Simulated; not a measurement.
# Debugging a many-body input for Ta3N5 (Cmcm)

Aim: the G0W0 gap of Ta3N5 (Cmcm). The first input has a fault.

Program: an electronic-structure code. Level of theory: G0W0 on r2SCAN, plane waves, PAW. Results are calculated unless marked as measured.

### 1. Starting point

The structure is orthorhombic, space group Cmcm (No. 63). The conventional cell has a = 3.886 Å, b = 10.212 Å, c = 10.262 Å, α = 90.00°, β = 90.00°, γ = 90.00°. Nearest to Ta lie 6 N at 2.04 to 2.14 Å. Nearest to Ta lie 6 N at 1.96 to 2.24 Å. Nearest to N lie 4 Ta at 2.06 to 2.22 Å. Nearest to N lie 3 Ta at 1.96 to 2.04 Å. N has 4 Ta at 2.03 to 2.24 Å nearest. Farther neighbours and most contacts between anions are not listed.

Coordinates:

```cif
data_structure
_symmetry_space_group_name_H-M 'Cmcm'
_symmetry_Int_Tables_number 63
_cell_length_a 3.8862
_cell_length_b 10.2118
_cell_length_c 10.2624
_cell_angle_alpha 90.000
_cell_angle_beta 90.000
_cell_angle_gamma 90.000
_cell_volume 407.26
loop_
_atom_site_label
_atom_site_type_symbol
_atom_site_symmetry_multiplicity
_atom_site_Wyckoff_symbol
_atom_site_fract_x
_atom_site_fract_y
_atom_site_fract_z
_atom_site_occupancy
Ta1 Ta 4 c 0.00000 0.19710 0.75000 1
Ta2 Ta 8 f 0.00000 0.13455 0.05906 1
N1 N 4 c 0.50000 0.26322 0.75000 1
N2 N 8 f 0.00000 0.04701 0.61949 1
N3 N 8 f 0.00000 0.30862 0.57378 1
```

The cell and positions come from the Crystallography Open Database and are kept as given unless a step says otherwise. Spin-orbit coupling is left out unless a step names it. The default PAW set here is soft_2. Its files were made with PBE.

### 2. First try

The input, input.yaml:

```yaml
crystal:
  lattice:
    - [1.9431, -5.1059, 0.0]
    - [1.9431, 5.1059, 0.0]
    - [0.0, 0.0, 10.2624]
  atoms:
    - { symbol: Ta, position: [0.8029, 0.1971, 0.25] }
    - { symbol: Ta, position: [0.1971, 0.8029, 0.75] }
    - { symbol: Ta, position: [0.86545, 0.13455, 0.55906] }
    - { symbol: Ta, position: [0.13455, 0.86545, 0.05906] }
    - { symbol: Ta, position: [0.13455, 0.86545, 0.44094] }
    - { symbol: Ta, position: [0.86545, 0.13455, 0.94094] }
    - { symbol: "N", position: [0.23678, 0.76322, 0.25] }
    - { symbol: "N", position: [0.76322, 0.23678, 0.75] }
    - { symbol: "N", position: [0.95299, 0.04701, 0.11949] }
    - { symbol: "N", position: [0.04701, 0.95299, 0.61949] }
    - { symbol: "N", position: [0.04701, 0.95299, 0.88051] }
    - { symbol: "N", position: [0.95299, 0.04701, 0.38051] }
    - { symbol: "N", position: [0.69138, 0.30862, 0.07378] }
    - { symbol: "N", position: [0.30862, 0.69138, 0.57378] }
    - { symbol: "N", position: [0.30862, 0.69138, 0.92622] }
    - { symbol: "N", position: [0.69138, 0.30862, 0.42622] }
kpoints:
  mp_grid: { grid: [4, 4, 2] }
hamiltonian:
  xc: r2scan
scf:
  occupations: { method: fixed }
gw:
  n_empty_bands: 2
  ecut_chi: 80
  qp_bands: [v4, c4]
  qp_kpoints: band_edges
  screening: { model: contour_deformation }
```

Launch:

```
$ dft run input.yaml --threads 3 --pin off --max-ram 92160MiB --backend cpu --events-out ev --progress --plain --runs-dir out
```

Numbers of over 12 decimals in the logs are rounded to 6 here.

What it wrote:

```text
Error: invalid value for `gw.qp_bands`: [v4, c4] must end among the 66 bands that are solved (gw.n_empty_bands), of which c2 is the highest
```

It took 0.17 s on 3 threads of AMD EPYC 7R13 (Zen 3), shared host; peak memory 0.11 GiB.

**What went wrong?**

The input was rejected at the start.

The program's message: “Error: invalid value for `gw.qp_bands`: [v4, c4] must end among the 66 bands that are solved (gw.n_empty_bands), of which c2 is the highest”

The fault: two empty bands. The screening and the self-energy are sums over empty states, and two bands hold almost none of them; where the cut also splits a degenerate level, the program refuses for that.

### 3. A better input

Now the one-shot GW correction: screening in the RPA, then the self-energy of the levels asked for.

input.yaml: that of step 2 with these lines changed.

```diff
@@ -29,4 +29,4 @@
 gw:
-  n_empty_bands: 2
-  ecut_chi: 80
+  n_empty_bands: 168
+  ecut_chi: 51
   qp_bands: [v4, c4]
```

Launch:

```
$ dft run input.yaml --threads 3 --pin off --max-ram 92160MiB --backend cuda --events-out ev --progress --plain --runs-dir out --devices 1 --max-vram 13GiB
```

What it wrote:

```text
GPUs: using 1 of 1 available (devices: 1).
[...]
device memory: the entry about to start is reckoned to put 4.1 GiB on a device that reports 54.2 GiB free (of which the cap on the GPU budget leaves the run 13.0 GiB)
GPU FFT provider: cuFFT
GPU libraries: cuBLAS 13.8.2, cuFFT 12.4.0, cuSOLVER 12.3.4
Crystal: 16 atoms, lattice volume = 203.632 Å³
Basis set: ecut = 500 eV, 5109 PW (Γ), exchange–correlation on 160×160×300 points (64 copies of the dense FFT grid, shifted against one another)
Bands: 80, of which v1, the nominal top of the filled ones, is band 64 counted from 1 (63 counted from 0)
Symmetry: 8 space group operations
[...]
k-points: 14 of 32
[...]
GPU buffer pool allocated for 120000 grid points (all kernels)
GPU transforms: local potential and band sums: pruned to the plane-wave sphere, on 40×40×75
[...]
0    61     10.8812   -21.2752     3.4298   -18.3941  0.7662    11.4260    11.4299  root
     0    62     11.1816   -21.6952     3.4852   -18.8222  0.7670    11.7887    11.7936  root
     0    63     11.4232   -22.5613     3.5838   -19.6687  0.7736    12.1087    12.1143  root
     0    64     11.7144   -21.5026     3.1442   -19.0567  0.7734    12.4073    12.4126  root
     0    65     13.5369   -13.2872    -4.2153   -18.3830  0.7925    14.4293    14.4173  root
     0    66     13.8303   -13.7054    -4.0853   -18.7172  0.7897    14.7705    14.7568  root
     0    67     14.2188   -13.5237    -4.1530   -18.6035  0.7893    15.1599    15.1456  root
     0    68     14.5584   -13.2366    -4.6840   -18.8393  0.7815    15.4932    15.4770  root
[...]
13    65     13.6557   -13.4783    -4.0723   -18.4430  0.7904    14.5605    14.5480  root
    13    66     13.6557   -13.4783    -4.0723   -18.4430  0.7904    14.5605    14.5480  root
    13    67     14.7747   -13.2426    -4.0368   -18.2378  0.7869    15.7490    15.7331  root
    13    68     14.7747   -13.2426    -4.0368   -18.2378  0.7869    15.7490    15.7331  root
[key lines of the parts left out:]
SCF converged after 8 iterations
Free energy (F): -63534.352776 eV
Fermi energy:    11.714369 eV
```

Run time: 39 s. Hardware: 1 × NVIDIA H100 80GB HBM3 (shared by 6 runs) with 3 threads; peak memory 1.8 GiB; 47 s of CPU time.

Reading the cycles: dr2 is the Hartree energy of the density residual (eV), the measure of convergence; HF is the Harris–Foulkes estimate of the energy, which meets the free energy F at convergence.

This step gave:

```
bands summed                                 : 232
RPA ε∞ on this mesh (eigenvalues)            : 9.117, 9.192, 10.57
plane waves in the screening matrix          : 165
q-points in the mesh                         : 32
G0W0 gap on the mesh                         : 1.729 eV
k of the valence top                         : 0, 0, 0
k of the conduction bottom                   : -0.5, -0.5, 0
starting gap on the mesh                     : 1.593 eV
Z at the valence top                         : 0.7734
Z at the conduction bottom                   : 0.7951
least direct G0W0 gap on the computed points : 1.977 eV
```

The gap on the mesh goes from 1.59 eV to 1.73 eV, a correction of +0.14 eV. Between the two edge states, bare exchange in place of the xc potential would open the gap by 7.48 eV, and correlation takes back 7.34 eV.

### 4. What came out

```json
{"first try": "refused after 0.17 s", "better run": "G0W0 gap on the mesh 1.73 eV (4×4×2 mesh, 168 empty bands, screening to 51 eV)"}
```

In words: The second run differs in: empty bands and screening cutoff (eV). Bands and cutoff are finite, so the gap is not at the basis limit. The miss can reach some tenths of an eV and take either sign; the mesh is an error of its own. The many-body steps are scalar-relativistic: spin-orbit coupling is not in them.

[Paths, hosts, dates, memory and timing lines, banners, echoed tables and standing remarks are left out of the program output.]

[Logs are printed without paths, hosts, clocks, repeated set-up lines and the standing remarks that a program may print on its own settings, such as how far it seeks lower states.]

[Runs of the session that timed out or met a known fault of the program may be left out.]

[Cells called generated may have been cut or substituted from an entry of the Crystallography Open Database or the Materials Project.]

[Hosts, paths, dates, database ids (printed as entryN), source tags and the programs' standing remarks are cut or masked in the printed files.]
